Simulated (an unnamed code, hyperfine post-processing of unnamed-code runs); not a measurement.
# A contact shift by hand: 7Li in Li2VSiO5

A spin-polarised calculation (DFT, PBEsol+U, plane-wave PAW, default files (PAW set soft_2), collinear spin, scalar-relativistic; the unnamed code) with all V moments parallel (S = 0.5 each) puts a spin density ρ↑ − ρ↓ of 0.01375 e/Å³, counted along the moments, at one Li nucleus (4 V through links of 94° (4) and 113° (2)). Take g = 2, spin-only moments and Θ = 0 K (a pure Curie law); γ/2π of 7Li is 16.5483 MHz/T.

**Task.** Find the contact field, the hyperfine constant and the contact shift at 320 K and 400 K, supposing that the crystal is a paramagnet with these local moments at both.

1. A spin density ρ_s carries a moment density μB ρ_s, and the contact field is B_c = (2μ₀/3) μB ρ_s. For 1 e/Å³ that is 7.769 T, so B_c = 0.1068 T.

2. With H = A S·I summed over the ions, A = γB_c/(2πS) = 16.5483 × 0.1068 / 0.5 = 3.53 MHz.

3. In a field B0 the paramagnet reaches only a fraction of saturation, M/M_sat = g μB (S + 1) B0 / [3 k_B (T − Θ)]. At 320 K this is 2.0991e-03 per tesla, or 0.987 % at 4.7 T.

4. The shift is that fraction of B_c over B0, so B0 drops out: δ = 0.1068 × 2.0991e-03 × 10⁶ = 224 ppm at 320 K.

5. At 400 K it scales by (320 − Θ)/(400 − Θ) = 0.800, to 179 ppm.

6. The sign says that the spin at the nucleus is parallel to the V moments, as where half-filled orbitals delocalise onto the site. Over this level and the 2 others of the session's ladder with the same moment and an open gap (any hybrids aside), the field runs from 0.107 to 0.127 T. Orbital and pseudocontact parts are not included.

Cost of the run (unnamed code, SCF and fields at the nuclei, PBEsol+U, spin-polarised, Li2VSiO5, 18 atoms, k-mesh 4×4×5, cutoff 420 eV): 22 s of wall time on 4 threads of Arm Neoverse V1, shared host.

[Hosts, paths, dates, database ids (printed as entryN), source tags and the programs' standing remarks are cut or masked in the printed files.]
